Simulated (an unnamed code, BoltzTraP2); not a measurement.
# MoS2: band edges, effective masses and transport, part 2 of 4

Wanted: the gap, valleys, effective masses and constant-relaxation-time transport of MoS2.

unnamed code; DFT PBEsol, scalar-relativistic, plane waves, PAW.

So far, gap on the ground-state mesh (eV): step 2 (a first look on a coarse mesh) 0.896.

## 3. Relaxation

Gaps and masses hang on the geometry, which is therefore relaxed at this level first.

File input.yaml:

```yaml
crystal:
  lattice:
    - [1.58, 0.912213, 6.15]
    - [-1.58, 0.912213, 6.15]
    - [0.0, -1.824427, 6.15]
  atoms:
    - { symbol: Mo, position: [1.0, 0.0, 0.0] }
    - { symbol: S, position: [0.25, 0.25, 0.25] }
    - { symbol: S, position: [0.417, 0.417, 0.417] }
kpoints:
  mp_grid: { grid: [12, 12, 12] }
hamiltonian:
  xc: pbesol
scf:
  occupations: { method: gaussian, width: 0.02 }
output:
  forces: true
  stress: true
  eigenvalues: true
  write_density: true
  write_potential: true
  elf: true
  volumetric_format: npy
relax:
  adjacent_minimum: "off"
  f_tol: 0.005
  max_steps: 80
  cell: { stress_tol: 0.05 }
```

On the command line:

```sh
> dft run input.yaml --threads 2 --pin off --max-ram 5120MiB --backend cpu --events-out ev --progress --plain --runs-dir out
```

Numbers of over 12 decimals in the logs are rounded to 6 here.

The log of the run:

```text
[...]
Crystal: 3 atoms, lattice volume = 53.184 Å³
Basis set: ecut = 420 eV, 1011 PW (Γ), FFT grids on a1−a2, a2, −a2+a3, exchange–correlation on 48×90×48 points (8 copies of the dense FFT grid, shifted against one another)
Bands: 17, of which v1, the nominal top of the filled ones, is band 13 counted from 1 (12 counted from 0)
Symmetry: 6 space group operations
[...]
k-points: 189 of 1728 (time reversal used)
[...]
SCF iter   1: F=—  HF=-6670.159503 eV  |F-HF|=—  |Δ(HF+E_count)|=         —  Δρ=6.68e-3  dr2=1.62e-2  ethr=1.77e-3  ⟨swp⟩=6.0  Hψ=18232  notcnv=0
[...]
SCF iter   8: F=-6670.161827 eV  HF=-6670.161827 eV  |F-HF|=6.47e-9  |Δ(HF+E_count)|=   2.11e-7  Δρ=4.58e-6  dr2=7.11e-9  ethr=3.85e-10  ⟨swp⟩=10.0  Hψ=23891  notcnv=0
SCF 1 converged in 8 iterations: F = -6670.161827 eV  dr2 = 7.11e-9
[...]
relax step   1: F+E_penalty+E_count = -6670.16182675 eV  Δ(F+E_penalty+E_count) = +0.000e0 eV  max|allowed force component| = 2.597e-1 eV/Å  Δτ_max = 0.0000 Å  P = +0.342 GPa  Ω = 53.184 Å³  (8 SCF iters, dr2 threshold 1.00e-7 eV, accepted)
Crystal: 3 atoms, lattice volume = 52.095 Å³
Basis set: ecut = 420 eV, 999 PW (Γ), FFT grids on a1−a2, a2, −a2+a3, exchange–correlation on 48×90×48 points (8 copies of the dense FFT grid, shifted against one another)
[...]
iter 1 solved again at ethr=5.06e-5 eV; its pass at ethr=3.10e-3 eV (dr2=1.32e-2 eV) is discarded
[...]
SCF iter   7: F=-6670.156045 eV  HF=-6670.156045 eV  |F-HF|=2.68e-8  |Δ(HF+E_count)|=   3.11e-7  Δρ=2.64e-5  dr2=1.53e-7  ethr=1.15e-9  ⟨swp⟩=7.5  Hψ=22592  notcnv=0
SCF 2 converged in 7 iterations: F = -6670.156045 eV  dr2 = 1.53e-7
relax step   2: F+E_penalty+E_count = -6670.15604514 eV  Δ(F+E_penalty+E_count) = +5.782e-3 eV  max|allowed force component| = 2.573e-1 eV/Å  Δτ_max = 0.0278 Å  P = +0.653 GPa  Ω = 52.095 Å³  energy of the carried Pulay correction = +8.904e-5 eV  (7 SCF iters, dr2 threshold 3.00e-7 eV, rejected (line search))
Crystal: 3 atoms, lattice volume = 53.116 Å³
[...]
SCF iter  10: F=-6670.167226 eV  HF=-6670.167226 eV  |F-HF|=3.64e-12  |Δ(HF+E_count)|=  1.82e-11  Δρ=1.41e-7  dr2=9.08e-12  ethr=1.00e-12  ⟨swp⟩=6.9  Hψ=15721  notcnv=0
SCF 3 converged in 10 iterations: F = -6670.167226 eV  dr2 = 9.08e-12
relax step   3: F+E_penalty+E_count = -6670.16722587 eV  Δ(F+E_penalty+E_count) = -5.399e-3 eV  max|allowed force component| = 1.620e-2 eV/Å  Δτ_max = 0.0063 Å  P = -0.131 GPa  Ω = 53.116 Å³  energy of the carried Pulay correction = +5.523e-6 eV  (10 SCF iters, accepted)
[...]
relax step   4: F+E_penalty+E_count = -6670.16777848 eV  Δ(F+E_penalty+E_count) = -5.526e-4 eV  max|allowed force component| = 2.965e-3 eV/Å  Δτ_max = 0.0098 Å  P = +0.102 GPa  Ω = 53.344 Å³  energy of the carried Pulay correction = -1.296e-5 eV  (6 SCF iters, dr2 threshold 1.90e-7 eV, accepted)
[...]
relax step   5: F+E_penalty+E_count = -6670.16791955 eV  Δ(F+E_penalty+E_count) = -1.411e-4 eV  max|allowed force component| = 9.033e-3 eV/Å  Δτ_max = 0.0096 Å  P = -0.077 GPa  Ω = 53.727 Å³  energy of the carried Pulay correction = -4.371e-5 eV  (7 SCF iters, dr2 threshold 4.35e-8 eV, accepted)
[...]
relax step   6: F+E_penalty+E_count = -6670.16792850 eV  Δ(F+E_penalty+E_count) = -8.947e-6 eV  max|allowed force component| = 2.426e-4 eV/Å  Δτ_max = 0.0014 Å  P = +0.001 GPa  Ω = 53.745 Å³  energy of the carried Pulay correction = -4.516e-5 eV  (6 SCF iters, dr2 threshold 1.67e-8 eV, accepted)
[...]
SCF iter   1: F=—  HF=-6670.167957 eV  |F-HF|=—  |Δ(HF+E_count)|=         —  Δρ=5.35e-5  dr2=6.08e-8  ethr=2.65e-7  ⟨swp⟩=3.1  Hψ=27569  notcnv=0
eigensolver tolerance schedule: the retry pair's looser diagonalisation over-reported the residual by 1131.51 of it (diagonalisation noise at 0.11 of the residual, at the tolerance the schedule requests for it); recorded, not acted on — ethr = c·dr2/N_el stays at c = 1.0e-1
[...]
SCF iter   2: F=—  HF=-6670.167978 eV  |F-HF|=—  |Δ(HF+E_count)|=   2.11e-5  Δρ=2.65e-5  dr2=1.56e-8  ethr=2.34e-10  ⟨swp⟩=2.6  Hψ=5872  notcnv=0
[...]
SCF iter   7: F=-6670.167980 eV  HF=-6670.167980 eV  |F-HF|=3.09e-11  |Δ(HF+E_count)|=  2.78e-10  Δρ=1.41e-7  dr2=5.83e-12  ethr=1.00e-12  ⟨swp⟩=6.0  Hψ=14068  notcnv=0
SCF 7 converged in 7 iterations: F = -6670.167980 eV  dr2 = 5.83e-12
relax step   7: F+E_penalty+E_count = -6670.16797990 eV  Δ(F+E_penalty+E_count) = -5.140e-5 eV  max|allowed force component| = 2.334e-4 eV/Å  Δτ_max = 0.0000 Å  P = +0.002 GPa  Ω = 53.745 Å³  stress off target by 6.45e-3 GPa  SCF on the basis re-selected at this cell (its energy is not comparable with the rows above)  (7 SCF iters)
basis re-selected at this cell: Δ(F+E_penalty+E_count) = -5.140e-5 eV, ΔP = +0.001 GPa vs the last step (what re-selecting the basis moved, of the pressure what is left beyond the Pulay correction that the steps carried, after the strain that the cell walked since its last selection, with what the two solves' SCF thresholds leave and, on support functions, any second-order correction that the steps lacked; it is no m [...]
SCF converged after 7 iterations
Free energy (F): -6670.167980 eV
[...]
Internal energy: -6670.167980 eV  (E = F + TS)
E sigma→0 (E₀):  -6670.167980 eV
Fermi energy:    11.180148 eV
[...]
--- Forces (eV/Å), atoms counted from 1 ---
  atom   1  Mo    -0.00000000     0.00000000    -0.00023379
  atom   2  S     -0.00000000    -0.00000000     0.00021167
  atom   3  S      0.00000000    -0.00000000     0.00002098
  max |Σ_I F_I| component: 1.15e-6 eV/Å
--- Stress (GPa, compression-positive) ---
       -0.000504      -0.000000      -0.000000
       -0.000000      -0.000504      -0.000000
       -0.000000      -0.000000       0.006449
  P = ⅓ Tr σ = 0.0018 GPa (0.018 kbar)
--- Band table (eV; the first three rows and the last of 189) ---
  k-point 0: bands = [... 9 lower, 8.5815, 8.5815, 9.3567, 9.5218, 12.9010, 12.9010, 13.2694, 13.2694]
  k-point 1: bands = [... 9 lower, 8.1228, 8.4069, 9.4555, 9.6603, 12.8026, 12.8986, 13.0759, 13.1599]
  k-point 2: bands = [... 9 lower, 7.8798, 7.9984, 9.3929, 9.6177, 12.2406, 12.8706, 12.9113, 13.5006]
  k-point 188: bands = [... 9 lower, 7.4309, 8.6026, 8.6026, 10.6782, 12.9761, 12.9761, 13.1643, 13.1643]
--- Relaxed structure (6 steps of the walk, 5 accepted, 1 SCFs on fresh bases) ---
  F+E_penalty+E_count = -6670.16797990 eV   max|allowed force component| = 2.334e-4 eV/Å   (the final SCF, on the basis selected at the relaxed cell)
  cell:  # Å, volume = 53.7449 Å³
    - [1.571557, 0.907338, 6.281836]
    - [-1.571557, 0.907338, 6.281836]
    - [4.0234480151837576e-18, -1.814677, 6.281835]
  atoms:
    - { symbol: Mo, position: [1.000102, 0.000101537, 0.000101537] }
    - { symbol: S, position: [0.250772, 0.250772, 0.250772] }
    - { symbol: S, position: [0.416127, 0.416127, 0.416127] }
```

Wall time 62 s (2 threads of Intel Xeon Platinum 8375C at 2.90GHz (Ice Lake), shared host); peak memory 0.57 GiB.

Step by step:

| step | energy less that of the first step (eV) | largest force component (eV/Å) | pressure (GPa) | volume (Å³) |
| --- | --- | --- | --- | --- |
| 1 | 0.0000 | 0.2597 | 0.34 | 53.18 |
| 2 | 0.0058 | 0.2573 | 0.65 | 52.09 |
| 3 | -0.0054 | 0.0162 | -0.13 | 53.12 |
| 4 | -0.0060 | 0.0030 | 0.10 | 53.34 |
| 5 | -0.0061 | 0.0090 | -0.08 | 53.73 |
| 6 | -0.0061 | 0.0002 | 0.00 | 53.74 |
| 7* | -0.0062 | 0.0002 | 0.00 | 53.74 |

Relaxation steps marked * repeat the geometry before them on a plane-wave basis chosen anew for their cell, so energy and pressure can jump there. Relaxation step 2 was tried and not accepted.

The run keeps the 6 symmetry operations that it works with, so distortions that break them were not tested.

| conventional cell, symmetrised | before | after | change |
| --- | --- | --- | --- |
| a (Å) | 3.160 | 3.143 | -0.5 % |
| b (Å) | 3.160 | 3.143 | -0.5 % |
| c (Å) | 18.450 | 18.846 | +2.1 % |
| volume (Å³/atom) | 17.73 | 17.91 | +1.1 % |

The atoms that moved most (Å, as changes of fractional coordinates times the final cell):

| atom | dx | dy | dz | length |
| --- | --- | --- | --- | --- |
| S3 | 0.000 | 0.000 | -0.016 | 0.016 |
| S2 | 0.000 | 0.000 | 0.015 | 0.015 |

The relaxed structure:

```
Mo S
1.0
     1.57156    0.90734    6.28184
    -1.57156    0.90734    6.28184
     0.00000   -1.81468    6.28184
Mo S
1 2
Direct
  0.00010 0.00010 0.00010
  0.25077 0.25077 0.25077
  0.41613 0.41613 0.41613
```

Numbers from this step:

* free energy: -6670.1680 eV
* pressure: 0.001814 GPa
* energy per atom: -2223.3893 eV
* volume per atom: 17.91 Å³
* gap on the ground-state mesh: 1.005 eV
* direct gap on the ground-state mesh: 1.795 eV

Valence density in the ac plane of the conventional cell at fractional y = 0.000, with atoms of Mo and S within 0.2 Å of it. It is the smooth field of the valence electrons, not physical close to the nuclei.

Ten steps, logarithmic in the rise over the least value, from '_' (0.0 e/Å³) to '@' (5.6 e/Å³), each cell a mean:
```
@@@@%%##++==----====++##%%@@
============++++============
....::::----======----::....
________............________
________....::::::....______
....::::--==========--::....
::::::--====++++++====--::::
::::----==++++++++====----::
::::----====++++++====--::::
..::::--====++++++====--::::
__....::--========----::....
________..............______
====----::..______..::--====
++****++==--::::::--++****++
++****++++==------==++******
============++++++==========
++++==========++==========++
++++****++==------==++****++
******++==--::..::--==++****
----::::..________....::----
______......::::::......____
..::::----==========--::::::
++++====================++++
@@@@@@##++==------==**%%@@@@
```
Columns run along a (3.1 Å), rows up along c (18.8 Å), edges of the conventional cell, whose origin can differ from the input's. Atoms in or near the plane, at fractional coordinates: Mo at (0.00, 0.00), S at (0.00, 0.25), S at (0.00, 0.42).

Electrostatic potential energy in the ac plane of the conventional cell at fractional y = 0.000, with atoms of Mo and S within 0.2 Å of it. With pseudopotentials it is smooth inside the atoms' cores, unlike the true potential.

Values in eV, 24 rows by 14 columns, each cell a mean:
```
-28 -28 -24 -15  -2   7  10  10   9   5  -5 -18 -26 -28
  5   6   8   9   9   7   5   4   5   8   9   9   7   6
 15  14  14  13  12  10   8   7   8  10  12  13  14  15
 15  15  15  15  15  15  15  15  15  15  15  15  15  15
 15  15  15  15  15  14  14  14  14  14  15  15  15  15
 14  14  14  12  11   8   6   5   6   9  11  13  14  14
 14  14  13  11   9   7   4   4   5   7  10  12  13  14
 13  12  11   9   5   0  -4  -6  -3   2   6   9  12  13
 13  13  11   9   6   2  -1  -2  -1   4   7  10  12  13
 14  14  13  12   9   6   4   3   5   7  10  12  13  14
 15  15  14  13  12  10   8   7   8  10  12  13  14  15
 15  15  15  15  15  15  15  15  15  15  15  15  15  15
  7   8  10  13  14  15  15  15  15  15  14  12   9   7
-21 -23 -21  -9   5  11  13  14  13  10   2 -13 -23 -23
-21 -22 -17  -5   5   9  10  10  10   8   3  -9 -20 -22
  8   9   9   7   5   0  -4  -5  -3   2   6   8   9   9
  3   4   6   7   6   2   0  -2   0   4   6   7   6   4
-22 -24 -23 -10   4   9  11  11  11   8   1 -14 -25 -24
-19 -20 -15  -3   7  12  14  14  13  11   5  -7 -17 -20
 12  12  13  14  15  15  15  15  15  15  15  14  13  12
 15  15  15  15  15  14  14  14  14  14  15  15  15  15
 14  14  13  12  11   8   6   5   6   9  11  13  14  14
 -2  -1   3   6   8   7   7   6   7   8   8   5   2  -1
-30 -30 -28 -21  -5   6  10  10   9   3 -10 -24 -29 -30
```
Columns run along a (3.1 Å; values clipped at the 3rd and 97th percentile), rows up along c (18.8 Å), edges of the conventional cell, whose origin can differ from the input's. Atoms in or near the plane, at fractional coordinates: Mo at (0.00, 0.00), S at (0.00, 0.25), S at (0.00, 0.42).

ELF in the ac plane of the conventional cell at fractional y = 0.000, with atoms of Mo and S within 0.2 Å of it. It is the smooth field of the valence electrons, not physical close to the nuclei.

Ten even steps from '_' (0.01) to '@' (0.84), each cell a mean:
```
**##**++----======----++####
::::--==**##%%%%%%##**==::::
__..::==**##%%%%%%##++--....
________..::::::::::..______
______..::--======--::..____
____..==**%%@@@@@@%%**--..__
....::==++####%%##**++--::..
------::::--------::::::----
----::::::----==----::::::--
__..::==**%%%%@@%%##++--....
____..--**%%%%@@%%##++--..__
..______..::------::..____..
@@@@%%##==::______::++##@@@@
++**%%@@%%++::..--##@@@@%%**
==**%%@@##++::..--**%%@@##++
======--::::------::----====
++++++==--::::::::--==++++++
--==##@@%%++--::--**%%@@**==
##%%@@@@%%++::..::**@@@@@@%%
%%##**++--..______..--++####
______..::--==++==--::______
....::==**%%%%@@%%%%**==::..
------==++####%%##**++------
**####++--::--==--::==**####
```
Columns run along a (3.1 Å), rows up along c (18.8 Å), edges of the conventional cell, whose origin can differ from the input's. Atoms in or near the plane, at fractional coordinates: Mo at (0.00, 0.00), S at (0.00, 0.25), S at (0.00, 0.42).

(Continued in part 3 of 4.)

[Launcher and loader lines and one remark on files are left out of these logs.]

[Logs are printed without paths, hosts, clocks, repeated set-up lines and the standing remarks that a program may print on its own settings, such as how far it seeks lower states.]

[Hosts, paths, dates, database ids (printed as entryN), source tags and the programs' standing remarks are cut or masked in the printed files.]
